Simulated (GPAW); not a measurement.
# Calculated records

### O K-edge XANES of O on a Li site (antisite) in Li2O

The cell holds 24 atoms: 9 O and 15 Li. Its edges and angles: a = 6.520 Å, b = 6.520 Å, c = 6.520 Å, α = 60.0°, β = 60.0°, γ = 60.0°. It derives from Li2O. O on a Li site (antisite), neutral, in a 24-site supercell of Li2O, atoms relaxed.

- method: X-ray absorption from dipole matrix elements to empty bands, plane-wave PAW PBE (and 2 further levels or steps)
- program: GPAW 26.7.0
- settings of one run: absorber element O, edge K, core hole XCH, cutoff 450 eV, 3×3×3 k-mesh, smearing width 0.04 eV, collinear spin, charge keyword -1 e, hole distance 6.52 Å, k mesh spectrum 3×3×3, empty bands 93, core width tabulated 0.1559 eV, starting moments on O, summing to 0.5 μB
- cost: 6 runs, 6.2 min in all on 4 MPI ranks of AMD EPYC 9R45, shared host (the runs of this entry)
- notes: The mesh is coarse (0.39 Å⁻¹ between points), so small maxima may be mesh ripples.
- absorber and edge: O K, atom 7 of the ground-state input (counted from 1)
- surroundings: 1 Li at 1.83 Å, 3 Li at 1.96 Å and 3 Li at 2.00 Å (7-fold; 2.2 Å from the defect atom)
- highest intensity below 16 eV: 11.5 eV above the zero, height 3.42
- photon energy of the zero (spin-polarised hole, raw): 527.4 eV (uncertain by a few eV)

The O K edge of atom 7, with 1 Li at 1.83 Å, 3 Li at 1.96 Å and 3 Li at 2.00 Å (7-fold; 2.2 Å from the defect atom), has its highest intensity of the first 16 eV at 11.5 eV above the zero, near 539 eV in photon energy (uncertain by a few eV), 3.4 times the mean level of the first 20 eV (Gaussian full width 0.9 eV up to 4 eV, rising linearly to 3.5 eV at 25 eV). The O K spectra of the 2 sites differ in shape by up to 35 % r.m.s. after the best shift, and their zeros spread over 1.46 eV.

[Hosts, paths, dates, database ids (printed as entryN), source tags and the programs' standing remarks are cut or masked in the printed files.]

[Lists of maxima count a maximum above −3 eV only where it reaches 4 % of the highest in the window and stands out from its surroundings by 2 % of it (1.5 % where it reaches 55 %); shoulders and weaker maxima are passed over, and of the rest the first, up to two pre-edge ones and the few strongest are named.]
